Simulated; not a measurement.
# Charge state −1 of Br_O in MgO (Fm-3m), part 2 of 2

How does the lattice of MgO (Fm-3m) respond to Br_O at charge −1, and which states lie at the filling edge? The model is a cell of 54 host atoms with 1 O taken out and 1 Br put in.

Plane-wave PAW DFT, r2SCAN; relaxation and single points of a defect supercell at fixed charge in a uniform background.

So far: Set-up; Relaxation, r2SCAN.

## Step 3: Levels and charges at this geometry

Level of this step: plane-wave PAW DFT, r2SCAN; single point of a charged defect supercell on the structure relaxed with r2SCAN; PAW set soft_1.

Defect states can disperse in a cell of this size, so the energy is taken again at a 2×2×2 shifted mesh, on the relaxed structure. This run also reports how far each state near the gap is spread.

The sampling is now a 2×2×2 shifted mesh.

Input file qm1.point/input.yaml:

```yaml
crystal:
  checkpoint: "../qm1.relax.run"
  host: checkpoint
total_charge: -1
basis:
  ecutwfc: 500
  xc_grid: 2
hamiltonian:
  xc: r2scan
  pseudopotentials: { kind: paw, paw: { folder: soft_1 } }
kpoints:
  mp_grid: { grid: [2, 2, 2], shift: [0.5, 0.5, 0.5] }
scf:
  occupations: { method: fermi_dirac, width: 0.01 }
  max_iter: 80
output:
  forces: true
  eigenvalues: true
  charged_corrections:
    epsilon: 3.24
    static_epsilon: 10.37
    defect_position: [0.5, 0.5, 0.5]
  eigenstates: { localisation: true }
  populations: true
  band_densities: [{ bands: [v1, v1] }, { bands: [c1, c1] }]
  write_density: true
  write_potential: true
  volumetric_format: npy
  elf: true
checkpoint:
  read: "../qm1.relax.run"
  write: "../qm1.point.run"
  compress: false
  write_wavefunctions: false
  write_every: 100000
```

The run is started by

```
$ dft run input.yaml --threads 4 --pin off --max-ram 7536MiB --backend cpu --events-out ev --progress --plain --runs-dir out
```

Numbers of over 12 decimals in the logs are rounded to 6 here.

What it wrote:

```text
[...]
crystal.checkpoint: the structure is that of <dir>, a `relax` run, at its step 5: its result, under r2scan at a charge of -1 e; 54 atoms read, 0 with a starting moment; crystal.structure_sha256 for this input is
[...]
Crystal: 54 atoms, lattice volume = 502.776 Å³
Basis set: ecut = 500 eV, 12675 PW (Γ), exchange–correlation on 144×144×144 points (8 copies of the dense FFT grid, shifted against one another)
Bands: 271, of which v1, the nominal top of the filled ones, is band 217 counted from 1 (216 counted from 0)
Symmetry: 1 space group operations
[...]
k-points: 4 of 8 (time reversal used)
[...]
SCF iter   6: F=-69655.156254 eV  HF=-69655.156254 eV  |F-HF|=6.04e-9  |Δ(HF+E_count)|=   3.19e-7  Δρ=3.45e-6  dr2=3.43e-8  dr2_τ=5.23e-9  ethr=2.30e-11  ⟨swp⟩=12.2  Hψ=6992  notcnv=0
SCF 1 converged in 6 iterations: F = -69655.156254 eV  dr2 = 3.43e-8
[...]
SCF converged after 6 iterations
Free energy (F): -69655.156254 eV
[...]
Internal energy: -69655.156254 eV  (E = F + TS)
E sigma→0 (E₀):  -69655.156254 eV
Fermi energy:    15.450723 eV
[...]
--- Forces (eV/Å), atoms counted from 1 ---
  atom   1  Mg    -0.00214572     0.00038307     0.00104911
  atom   2  O     -0.00045572     0.00075384     0.00157255
  [... 25 atoms left out ...]
  atom  28  Br    -0.00075546    -0.00021256    -0.00091968
  atom  29  Mg    -0.00375436    -0.00434618     0.01165782
  atom  30  O      0.00165380     0.00265481    -0.00799523
  [... 2 atoms left out ...]
  atom  33  Mg    -0.00441708     0.01115425    -0.00496807
  atom  34  O      0.00087018    -0.00884488     0.00295420
  atom  35  Mg    -0.00845662     0.00381103     0.00417688
  [... 9 atoms left out ...]
  atom  45  Mg     0.01126395    -0.00322685    -0.00207055
  atom  46  O     -0.00641885     0.00109132     0.00281434
  atom  47  Mg     0.00337208    -0.01106860     0.00644762
  [... 3 atoms left out ...]
  atom  51  Mg     0.00297660     0.00592881    -0.01152107
  [... 3 atoms left out ...]
  max |Σ_I F_I| component: 1.20e-2 eV/Å
--- Charged-cell corrections in eV (Makov–Payne, q = -1.000 e, ε = 3.240 of the electrons, 10.370 with the ions) ---
[...]
E_corr1          = +0.807157  (monopole, q²α_M/2εL)
  F Makov-Payne    = n/a  (the rows are of the electrons' constant alone; dft place-levels tells what screens the charge)
[...]
--- Band table (eV) ---
[...]
[... further k-points left out ...]
--- Löwdin populations: 54 sites ---
  site symbol       q [e]
     0     Mg      8.4492
     1      O      7.4434
  [... 25 atoms left out ...]
    27     Br      7.6299
    28     Mg      8.4768
    29      O      7.4431
  [... 2 atoms left out ...]
    32     Mg      8.4767
    33      O      7.4431
    34     Mg      8.4767
  [... 9 atoms left out ...]
    44     Mg      8.4767
    45      O      7.4431
    46     Mg      8.4767
  [... 3 atoms left out ...]
    50     Mg      8.4768
  [... 3 atoms left out ...]
  spilling = 0.008802 (of n_electrons = 434.000000)
--- Band densities, each state counted as filled ---
  window                                       electrons  max residual (eV)  cut levels
  bands: [v1, v1]                               2.000000             2.2e-9           0
  bands: [c1, c1]                               2.000000             3.3e-4           0
```

Elapsed: 65 s, on 4 threads of Arm Neoverse V1, shared host; peak memory 3.4 GiB.

Under r2SCAN at a 2×2×2 shifted mesh the largest force component on this structure is 0.03 eV/Å.

States next to the filling edge at the first k-point, on the run's own zero (eigenstates.tsv). The participation number counts the atoms that a state is spread over, of 54; bands count from 0.

```
spin  band  energy (eV)  occupation  participation  largest share on  share
both   211        7.645        2.00           22.4               O10   0.07
both   212        7.718        2.00           27.2               O36   0.05
both   213        7.718        2.00           27.2                O8   0.05
both   214        8.041        2.00           25.2               O24   0.07
both   215        8.041        2.00           25.1               O44   0.07
both   216       14.211        2.00           53.5                O2   0.02
both   217       16.014        0.00           51.6              Br28   0.03
both   218       16.487        0.00           34.1              Br28   0.10
both   219       16.488        0.00           34.1              Br28   0.10
both   220       16.488        0.00           44.5              Br28   0.06
both   221       16.835        0.00           43.1              Mg29   0.04
```

Under r2SCAN at the first k-point of a 2×2×2 shifted mesh, the highest filled state is spread over 53 of 54 atoms, and the lowest empty one, 1.80 eV above it, is spread over 52 of 54 atoms.

Valence electrons by atom (Löwdin), nearest atoms first, with the excess over far atoms of the same element, which can also hold differences between inequivalent host sites (the log counts sites from 0):

```
atom  distance from the centre (Å)  electrons  excess
Br28                          0.00      7.630       -
Mg47                          2.35      8.477  -0.005
Mg35                          2.35      8.477  -0.005
Mg29                          2.36      8.477  -0.005
Mg51                          2.36      8.477  -0.005
Mg45                          2.36      8.477  -0.005
Mg33                          2.36      8.477  -0.005
 O30                          2.98      7.443  -0.004
```

Smooth density of the highest filled band in the ac plane at fractional y = 0.500, through the centre, with atoms of O and Br within 0.45 Å of it.

Ten steps, logarithmic in the rise over the least value, from '_' (0.000 Å⁻³) to '@' (0.053 Å⁻³), each cell a mean:
```
--....::--==++++==--......--======----::--========
::__--==::--==++==::..==--..--====--..----::--====
--..**%%%%----====::--##%%**..--==--::**%%##----==
==::++@@@@##::--==--::##@@@@++::==--::**@@@@##::==
====::**%%##==..----..==%%%%**..--==----%%@@%%----
==++==::==++--__::--::..--++==..--++==----****::::
==++++==::..____..::::::______..--++++==--::....--
==========--::..............::--============----==
----::--------::____..______::--------::----======
--__::--::::::::__..====--..__::--::..----..::====
::__**%%##--..::__..==++====::__::....**%%##--::--
--..**@@@@##::__..__--==::--==..__..__++@@@@##::::
--::::##@@%%==__..__..======++--__....::##@@%%==..
----::::++**--__::::__..==++++--__..::..::++**--..
======--::....::----::..__::--..__..------::....::
==================----::..________..::--==========
==--::::--==++++==--..__....::::....__..::==++++++
==..::--::--==++==::..--::__::--::..__::::::==++++
==..++%%##==--====::--####==..----::..++##**----==
==::++@@@@%%----==----%%@@%%==::==--..++@@@@##::==
==--::##@@%%++::====..**@@@@**..====----##@@%%--::
====--::++**==..--==--..++**++..--++==----****--..
--====--::....::--====--..____..--++++==--....__..
----================------::::--============--::::
```
Columns run along a (8.9 Å), rows up along c (8.9 Å). Atoms in or near the plane, at fractional coordinates: O at (0.17, 0.17), O at (0.17, 0.50), O at (0.17, 0.83), O at (0.50, 0.17), Br at (0.50, 0.50), O at (0.50, 0.83), O at (0.83, 0.17), O at (0.83, 0.50), O at (0.83, 0.83).

Smooth density of the lowest empty band in the ac plane at fractional y = 0.500, through the centre, with atoms of O and Br within 0.45 Å of it.

Ten steps, logarithmic in the rise over the least value, from '_' (0.001 Å⁻³) to '@' (0.057 Å⁻³), each cell a mean:
```
--::....::========--::..::--========--::::----====
--__..--::::======::__----..--====--..::--::::--==
--__++%%%%++::====::--##%%**..--==--..**%%##--::--
--..++@@@@%%--::--::::##@@@@++..----::**@@@@##::--
==----##@@##==..----..++##%%**..--==::==%%@@##--::
====----++==..__::--::..--==--__--====::==**++..::
======--..____..----::::..____::========::......--
========--::::------::::::::::--==========------==
==--::::::----------::::--------==----::::--======
--..::--::..::::::::----======----::__::--::::====
--__++####--..::::::==--==++++----::__++%%##--::--
--__++@@@@**::..::--====::==++==--::..==%%@@##..::
--::--##@@##--..::--==++==--==--::::..::##@@%%--..
====::::**++::..----==++++==----::::::..--++++::..
======--......::--------==----::::----::::......--
========----========----::::::::--------------====
==--::::--====++==--::....::::----::::..::--======
==....--::::======::__....__..----::__..::::--====
--..++##%%++::====::--****==..::--::__++####==::==
--..++%%@@%%==::--::--%%@@%%==..--::..**@@@@##::--
--::--##@@%%++..----..**@@@@**..----::==%%@@%%--..
----::::++++--..--==--..++**==__--====::==**++::..
--====--......::======--..____..--======::..____::
====----------========----------========----------
```
Columns run along a (8.9 Å), rows up along c (8.9 Å). Atoms in or near the plane, at fractional coordinates: O at (0.17, 0.17), O at (0.17, 0.50), O at (0.17, 0.83), O at (0.50, 0.17), Br at (0.50, 0.50), O at (0.50, 0.83), O at (0.83, 0.17), O at (0.83, 0.50), O at (0.83, 0.83).

Electrostatic potential energy in the ac plane at fractional y = 0.500, through the centre, with atoms of O and Br within 0.45 Å of it. With pseudopotentials it is smooth inside the atoms' cores, unlike the true potential.

Values in eV, 13 rows by 16 columns, each cell a mean:
```
 11  10   8  11  10  11  11   8  10  10  10  11   9  10  10  10
 11  -4 -24  -7  11  11   6 -22 -16   8  11  11 -14 -22   2  11
 11   8 -17 -22   6  11  11  -7 -25  -4  11  11   1 -23 -15  11
 10  10  10   8  11  11  10  11   8  10  11  10  11   9   8  11
 11  11  11  11  11  10   5   4   9  11  11  11  11  11  10  10
 11   0 -12   4  11   8 -12 -31 -21   3  11  11  -7  -9   8  10
 11   3 -27 -23   8  11  -3 -32 -35 -22   7  12  -6 -30 -14  11
 10  10   5  -2   9  11   9  -2 -20 -16   5  10  11   2   0  11
 11  11  11  11  11  11  11  11   9   8  10  11  11  11  11  11
 11   6   0   9  10  11  10   0   7  11  11  12   2   3  10  10
 11  -2 -29 -18   9  11   7 -24 -26   4  11  11 -13 -30  -7  11
 10  10  -4 -14   7  11  11   2 -15  -1  11  10   8 -11 -10  11
 10  10  11  11  11  11  10  11  11  11  11  10  10  11  11  11
```
Columns run along a (8.9 Å; values clipped at the 3rd and 97th percentile), rows up along c (8.9 Å). Atoms in or near the plane, at fractional coordinates: O at (0.17, 0.17), O at (0.17, 0.50), O at (0.17, 0.83), O at (0.50, 0.17), Br at (0.50, 0.50), O at (0.50, 0.83), O at (0.83, 0.17), O at (0.83, 0.50), O at (0.83, 0.83).

## Step 4: Summary of results

```
charge                                                                 : −1
total moment                                                           : none, the run has no spin polarisation
energy gained in the first finished relaxation of this state as set up : 6.14 eV, from the randomly displaced start
largest displacement from the ideal sites                              : 0.25 Å
neighbours of Br28                                                     : Mg 2.36, Mg 2.36, Mg 2.36, Mg 2.36, Mg 2.36, Mg 2.36 Å
move of Br28 off its site                                              : 0.00 Å
highest filled state at the first k-point                              : spread over 53 of 54 atoms
lowest empty state at the first k-point                                : 1.80 eV above it, spread over 52 of 54 atoms
```

What this shows: At charge −1 the cell relaxes by 6.14 eV from its start (a figure that depends in part on that start) in its first finished relaxation; after the last one (r2SCAN) atoms stand up to 0.25 Å from the ideal sites; at the first k-point the highest filled state is spread over 53 of 54 atoms and the lowest empty one lies 1.80 eV above it. The energy fell by 6.142 eV from the randomly displaced start; against the sites as typed, Mg47 ends farthest off, by 0.25 Å. Limits: the images are only 8.9 Å apart; r2SCAN makes the gap too small and tends to spread out bound carriers.

[Logs are printed without paths, hosts, clocks, repeated set-up lines and the standing remarks that a program may print on its own settings, such as how far it seeks lower states.]

[Hosts, paths, dates, database ids (printed as entryN), source tags and the programs' standing remarks are cut or masked in the printed files.]

[A defect's name tells the site on which it was built; relaxed atoms can leave that site.]

[For some hosts the program warned that the k-mesh of the response run may be too coarse for force constants and the static dielectric constant; such warnings are not shown here.]
